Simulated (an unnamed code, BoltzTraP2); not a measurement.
# CdWO4: band edges, effective masses and transport, part 2 of 4

How do electrons and holes move in CdWO4? Find the band edges, their curvature and the transport coefficients against doping.

unnamed code; DFT LDA, scalar-relativistic, plane waves, PAW.

So far, gap on the ground-state mesh (eV): step 2 (a first look on a coarse mesh) 2.97; step 3 (relaxing the atoms, k-mesh 6×4×6, smearing width 0.02 eV) 2.91.

**4. Bands over the whole zone**

Transport needs the bands over the whole zone. They are solved at fixed density on 8×8×8 points, with empty bands.

File input.yaml:

```yaml
crystal:
  lattice:
    - [5.04, 0.0, 0.0]
    - [0.0, 5.8701, 0.0]
    - [-0.130957, 0.0, 5.082413]
  atoms:
    - { symbol: Cd, position: [0.5, 0.6895363444, 0.25] }
    - { symbol: Cd, position: [0.5, 0.3104636556, 0.75] }
    - { symbol: W, position: [0.0, 0.1747824716, 0.25] }
    - { symbol: W, position: [0.0, 0.8252175284, 0.75] }
    - { symbol: O, position: [0.1977792111, 0.098934304, 0.9457740253] }
    - { symbol: O, position: [0.8022207889, 0.098934304, 0.5542259747] }
    - { symbol: O, position: [0.8022207889, 0.901065696, 0.0542259747] }
    - { symbol: O, position: [0.1977792111, 0.901065696, 0.4457740253] }
    - { symbol: O, position: [0.2449062877, 0.3659935422, 0.384116352] }
    - { symbol: O, position: [0.7550937123, 0.3659935422, 0.115883648] }
    - { symbol: O, position: [0.7550937123, 0.6340064578, 0.615883648] }
    - { symbol: O, position: [0.2449062877, 0.6340064578, 0.884116352] }
kpoints:
  mp_grid: { grid: [6, 4, 6] }
  band_path:
    path:
      - [0.0, 0.0, 0.0]
      - [0.0, 0.5, 0.0]
      - [0.0, 0.5, 0.5]
      - [0.0, 0.0, 0.5]
      - [0.0, 0.0, 0.0]
      - [-0.5, 0.0, 0.5]
      - [-0.5, 0.5, 0.5]
      - [0.0, 0.5, 0.0]
      - [-0.5, 0.5, 0.0]
      - [-0.5, 0.0, 0.0]
      - [0.0, 0.0, 0.0]
    npoints: 8
hamiltonian:
  xc: lda
scf:
  occupations: { method: gaussian, width: 0.01 }
  n_extra_bands: 18
output:
  eigenvalues: true
  boltztrap: { nscf_kmesh: [8, 8, 8] }
checkpoint:
  read: start.run
  write: ck
  compress: false
  write_wavefunctions: false
  write_every: 100000
```

Started as:

```bash
$ dft run input.yaml --threads 4 --pin off --max-ram 10240MiB --backend cpu --events-out ev --progress --plain --runs-dir out
```

Numbers of over 12 decimals in the logs are rounded to 6 here.

Log:

```text
[...]
Crystal: 12 atoms, lattice volume = 150.365 Å³
Basis set: ecut = 420 eV, 2943 PW (Γ)
Bands: 76, of which v1, the nominal top of the filled ones, is band 58 counted from 1 (57 counted from 0)
Symmetry: 4 space group operations
[...]
k-points: 60 of 144
[...]
SCF iter   1: F=—  HF=-40940.031656 eV  |F-HF|=—  |Δ(HF+E_count)|=         —  Δρ=1.13e-6  dr2=1.03e-9  ethr=1.41e-7  ⟨swp⟩=4.2  Hψ=29568  notcnv=0
eigensolver tolerance schedule: the retry pair's looser diagonalisation over-reported the residual by 158582.12 of it (diagonalisation noise at an unbounded share of the residual, at the tolerance the schedule requests for it); recorded, not acted on — ethr = c·dr2/N_el stays at c = 1.0e-1
[...]
SCF iter   2: F=—  HF=-40940.031659 eV  |F-HF|=—  |Δ(HF+E_count)|=   2.90e-6  Δρ=8.25e-7  dr2=1.08e-9  ethr=1.00e-12  ⟨swp⟩=6.8  Hψ=17869  notcnv=0
SCF iter   3: F=-40940.031659 eV  HF=-40940.031659 eV  |F-HF|=5.82e-11  |Δ(HF+E_count)|=  1.89e-10  Δρ=3.84e-7  dr2=1.46e-10  ethr=1.00e-12  ⟨swp⟩=1.0  Hψ=9360  notcnv=0
SCF 1 converged in 3 iterations: F = -40940.031659 eV  dr2 = 1.46e-10
[...]
NSCF: frozen V_eff on 81 k-points
[...]
SCF converged after 3 iterations
Free energy (F): -40940.031659 eV
[...]
Internal energy: -40940.031659 eV  (E = F + TS)
E sigma→0 (E₀):  -40940.031659 eV
Fermi energy:    10.203604 eV
[...]
--- Band table (eV; the first three rows and the last of 60) ---
  k-point 0: bands = [... 54 lower, 8.0015, 8.1653, 8.4280, 8.4315, 12.1371, 12.5169, 12.5317, 12.5772, ... 14 higher]
  k-point 1: bands = [... 54 lower, 7.9380, 8.2378, 8.4293, 8.5866, 12.1817, 12.2149, 12.4753, 12.5005, ... 14 higher]
  k-point 2: bands = [... 54 lower, 8.0353, 8.2647, 8.5035, 8.6883, 12.0367, 12.2221, 12.4474, 12.5849, ... 14 higher]
  k-point 59: bands = [... 54 lower, 7.8911, 7.8911, 8.3219, 8.3219, 12.3417, 12.3417, 12.6202, 12.6202, ... 14 higher]
```

Wall time 55 s (4 threads of Intel Xeon at 2.50GHz (Skylake/Cascade Lake), shared host); peak memory 1.2 GiB.

Electronic bands along the path, in eV, zero at the Fermi level of the run; v1 is the highest filled band, c1 the lowest empty one:

```csv
point,v4,v3,v2,v1,c1,c2,c3,c4
Γ,-2.20,-2.04,-1.78,-1.77,1.93,2.31,2.33,2.37
halfway,-2.21,-2.11,-1.96,-1.60,1.68,2.09,2.47,2.61
Z,-2.34,-2.15,-2.03,-1.48,1.49,2.34,2.41,2.58
halfway,-2.19,-2.17,-1.94,-1.55,1.46,2.41,2.49,2.64
D,-2.12,-2.12,-1.61,-1.61,1.78,1.78,2.58,2.58
halfway,-2.05,-2.05,-1.60,-1.60,1.82,1.82,2.55,2.55
B,-2.03,-2.03,-1.60,-1.60,1.91,1.91,2.33,2.33
halfway,-2.18,-1.95,-1.75,-1.54,1.87,2.05,2.27,2.28
Γ,-2.20,-2.04,-1.78,-1.77,1.93,2.31,2.33,2.37
halfway,-2.19,-1.95,-1.88,-1.58,1.80,1.90,2.38,2.57
A,-1.92,-1.92,-1.65,-1.65,2.06,2.06,2.60,2.60
halfway,-2.09,-2.09,-1.76,-1.76,2.11,2.11,2.50,2.50
E,-2.31,-2.31,-1.88,-1.88,2.14,2.14,2.42,2.42
halfway,-2.23,-2.19,-1.90,-1.85,1.53,2.19,2.54,2.60
Z,-2.34,-2.15,-2.03,-1.48,1.49,2.34,2.41,2.58
halfway,-2.24,-2.20,-1.85,-1.74,1.70,2.33,2.41,2.83
C2,-2.25,-2.09,-2.06,-1.89,1.91,2.29,2.38,2.65
halfway,-2.11,-2.06,-1.90,-1.79,1.97,2.24,2.33,2.69
Y2,-2.04,-1.77,-1.76,-1.67,2.07,2.24,2.29,2.57
halfway,-2.15,-2.09,-1.81,-1.74,2.09,2.20,2.27,2.42
Γ,-2.20,-2.04,-1.78,-1.77,1.93,2.31,2.33,2.37
```

On this path the gap is indirect, 2.93 eV, with the valence top at Z and the conduction bottom between Z and D. The least direct gap is 2.97 eV.

**5. Search between mesh points**

An extremum need not lie on a mesh point. Small steps around each candidate give slope and curvature, and a Newton step moves towards the true extremum.

input.yaml, the sections that differ from step 4:

```yaml
kpoints:
  mp_grid: { grid: [6, 4, 6] }
output:
  eigenvalues: true
  eigenstates:
    kpoints:
      - [0.125, -0.5, -0.25]
      - [0.178661777, -0.5, -0.251394322]
      - [0.125, -0.4375, -0.25]
      - [0.125, -0.5, -0.195886644]
      - [0.162944607, -0.455805826, -0.250985935]
      - [0.162944607, -0.544194174, -0.250985935]
      - [0.162944607, -0.5, -0.212722014]
      - [0.162944607, -0.5, -0.289249856]
      [... 49 more points cut here ...]
# crystal, hamiltonian, scf, checkpoint: as in step 4
```

Log:

```text
[...]
Crystal: 12 atoms, lattice volume = 150.365 Å³
Basis set: ecut = 420 eV, 2943 PW (Γ)
Bands: 76, of which v1, the nominal top of the filled ones, is band 58 counted from 1 (57 counted from 0)
Symmetry: 4 space group operations
[...]
k-points: 60 of 144
[...]
SCF iter   3: F=-40940.031659 eV  HF=-40940.031659 eV  |F-HF|=5.82e-11  |Δ(HF+E_count)|=  1.89e-10  Δρ=3.84e-7  dr2=1.46e-10  ethr=1.00e-12  ⟨swp⟩=1.0  Hψ=9360  notcnv=0
SCF 1 converged in 3 iterations: F = -40940.031659 eV  dr2 = 1.46e-10
[...]
SCF converged after 3 iterations
Free energy (F): -40940.031659 eV
[...]
Internal energy: -40940.031659 eV  (E = F + TS)
E sigma→0 (E₀):  -40940.031659 eV
Fermi energy:    10.203604 eV
[...]
--- Band table (eV; the first three rows and the last of 60) ---
  k-point 0: bands = [... 54 lower, 8.0015, 8.1653, 8.4280, 8.4315, 12.1371, 12.5169, 12.5317, 12.5772, ... 14 higher]
  k-point 1: bands = [... 54 lower, 7.9380, 8.2378, 8.4293, 8.5866, 12.1817, 12.2149, 12.4753, 12.5005, ... 14 higher]
  k-point 2: bands = [... 54 lower, 8.0353, 8.2647, 8.5035, 8.6883, 12.0367, 12.2221, 12.4474, 12.5849, ... 14 higher]
  k-point 59: bands = [... 54 lower, 7.8911, 7.8911, 8.3219, 8.3219, 12.3417, 12.3417, 12.6202, 12.6202, ... 14 higher]
```

It took 27 s on 4 threads; peak memory 0.87 GiB.

**6. Locating the extrema**

input.yaml, as its differences from that of step 5:

```diff
@@ -29,10 +29,10 @@
     kpoints:
-      - [0.125, -0.5, -0.25]
-      - [0.178661777, -0.5, -0.251394322]
-      - [0.125, -0.4375, -0.25]
-      - [0.125, -0.5, -0.195886644]
-      - [0.162944607, -0.455805826, -0.250985935]
-      - [0.162944607, -0.544194174, -0.250985935]
-      - [0.162944607, -0.5, -0.212722014]
-      - [0.162944607, -0.5, -0.289249856]
+      - [0.084718701, -0.5, -0.239266189]
+      - [0.10260596, -0.5, -0.239730963]
+      - [0.084718701, -0.479166667, -0.239266189]
+      - [0.084718701, -0.5, -0.221228403]
+      - [0.097366903, -0.485268609, -0.239594834]
+      - [0.097366903, -0.514731391, -0.239594834]
+      - [0.097366903, -0.5, -0.226840193]
+      - [0.097366903, -0.5, -0.252349474]
       [... 49 more points cut here ...]
```

Log:

```text
[...]
Crystal: 12 atoms, lattice volume = 150.365 Å³
Basis set: ecut = 420 eV, 2943 PW (Γ)
Bands: 76, of which v1, the nominal top of the filled ones, is band 58 counted from 1 (57 counted from 0)
Symmetry: 4 space group operations
[...]
k-points: 60 of 144
[...]
--- Band table (eV; the first three rows and the last of 60) ---
  k-point 0: bands = [... 54 lower, 8.0015, 8.1653, 8.4280, 8.4315, 12.1371, 12.5169, 12.5317, 12.5772, ... 14 higher]
  k-point 1: bands = [... 54 lower, 7.9380, 8.2378, 8.4293, 8.5866, 12.1817, 12.2149, 12.4753, 12.5005, ... 14 higher]
  k-point 2: bands = [... 54 lower, 8.0353, 8.2647, 8.5035, 8.6883, 12.0367, 12.2221, 12.4474, 12.5849, ... 14 higher]
  k-point 59: bands = [... 54 lower, 7.8911, 7.8911, 8.3219, 8.3219, 12.3417, 12.3417, 12.6202, 12.6202, ... 14 higher]
[key lines of the parts left out:]
SCF converged after 3 iterations
Free energy (F): -40940.031659 eV
Fermi energy:    10.203604 eV
```

Wall time 28 s (4 threads); peak memory 0.87 GiB.

**7. Effective masses**

Central differences along 13 directions give the curvature at each extremum. Two step lengths are used, which the caption names.

input.yaml, the sections that differ from step 6:

```yaml
output:
  eigenvalues: true
  eigenstates:
    kpoints:
      - [0.085946774, -0.5, -0.239127671]
      - [0.092363901, -0.5, -0.239294411]
      - [0.085946774, -0.492525957, -0.239127671]
      - [0.085946774, -0.5, -0.232656542]
      - [0.090484368, -0.494715053, -0.239245574]
      - [0.090484368, -0.505284947, -0.239245574]
      - [0.090484368, -0.5, -0.234669795]
      - [0.090484368, -0.5, -0.243821354]
      [... 151 more points cut here ...]
# crystal, kpoints, hamiltonian, scf, checkpoint: as in step 6
```

Log:

```text
[...]
Crystal: 12 atoms, lattice volume = 150.365 Å³
Basis set: ecut = 420 eV, 2943 PW (Γ)
Bands: 76, of which v1, the nominal top of the filled ones, is band 58 counted from 1 (57 counted from 0)
Symmetry: 4 space group operations
[...]
k-points: 60 of 144
[...]
SCF iter   3: F=-40940.031659 eV  HF=-40940.031659 eV  |F-HF|=5.82e-11  |Δ(HF+E_count)|=  1.89e-10  Δρ=3.84e-7  dr2=1.46e-10  ethr=1.00e-12  ⟨swp⟩=1.0  Hψ=9360  notcnv=0
SCF 1 converged in 3 iterations: F = -40940.031659 eV  dr2 = 1.46e-10
[...]
SCF converged after 3 iterations
Free energy (F): -40940.031659 eV
[...]
Internal energy: -40940.031659 eV  (E = F + TS)
E sigma→0 (E₀):  -40940.031659 eV
Fermi energy:    10.203604 eV
[...]
--- Band table (eV; the first three rows and the last of 60) ---
  k-point 0: bands = [... 54 lower, 8.0015, 8.1653, 8.4280, 8.4315, 12.1371, 12.5169, 12.5317, 12.5772, ... 14 higher]
  k-point 1: bands = [... 54 lower, 7.9380, 8.2378, 8.4293, 8.5866, 12.1817, 12.2149, 12.4753, 12.5005, ... 14 higher]
  k-point 2: bands = [... 54 lower, 8.0353, 8.2647, 8.5035, 8.6883, 12.0367, 12.2221, 12.4474, 12.5849, ... 14 higher]
  k-point 59: bands = [... 54 lower, 7.8911, 7.8911, 8.3219, 8.3219, 12.3417, 12.3417, 12.6202, 12.6202, ... 14 higher]
```

It took 43 s on 4 threads; peak memory 1.1 GiB; 2.8 min of CPU time.

Numbers from this step:

```
gap                             : 2.853 eV
least direct gap at the extrema : 3.035 eV
```

Principal masses from central differences at 0.008 and 0.03 1/Å; none where several bands meet, where no mass tensor could be fitted or where the gap at the point is too small for a parabola. Band extrema:

```csv
band,point,k1,k2,k3,valleys in the zone,degeneracy,E - E_VBM (eV),direct gap there (eV),m1 (m_e),m2 (m_e),m3 (m_e),DOS mass of one valley (m_e),conductivity mass (m_e),non-parabolicity (1/eV)
conduction,"(0.09,-0.5,-0.24)",0.0859,-0.5,-0.2391,2,1,2.853,3.035,0.912,1.65,2.26,1.51,1.4,-
valence,"(0.18,-0.5,0.44)",0.1849,-0.5,0.4411,2,1,0,3.214,0.472,2.1,3.13,1.46,1.03,-
valence,"(0.01,0.24,0.3)",0.0075,0.2367,0.3021,4,1,-0.0248,3.092,1.29,1.55,2.6,1.73,1.66,-
```

Cartesian directions of the cell. Directional masses, by row:

```csv
band,point,branch from the edge,offset from the edge (eV),m along 100 (m_e),m along 010 (m_e),m along 001 (m_e),m along 110 (m_e),m along 101 (m_e),m along 011 (m_e),m along 111 (m_e)
conduction,"(0.09,-0.5,-0.24)",1,0,1.1,2.26,1.27,1.47,0.92,1.63,1.15
valence,"(0.18,-0.5,0.44)",1,0,0.698,3.08,0.866,1.14,0.472,1.36,0.666
valence,"(0.01,0.24,0.3)",1,0,1.47,1.98,1.6,2.09,1.31,1.55,1.53
```

The refined gap is 2.853 eV, 54 meV under the value on the ground-state mesh, which misses an extremum. Spin–orbit coupling is left out, and with these heavy atoms it can move the edges and change the masses.

[end of part 2 of 4]

[Launcher and loader lines and one remark on files are left out of these logs.]

[Logs are printed without paths, hosts, clocks, repeated set-up lines and the standing remarks that a program may print on its own settings, such as how far it seeks lower states.]

[Hosts, paths, dates, database ids (printed as entryN), source tags and the programs' standing remarks are cut or masked in the printed files.]
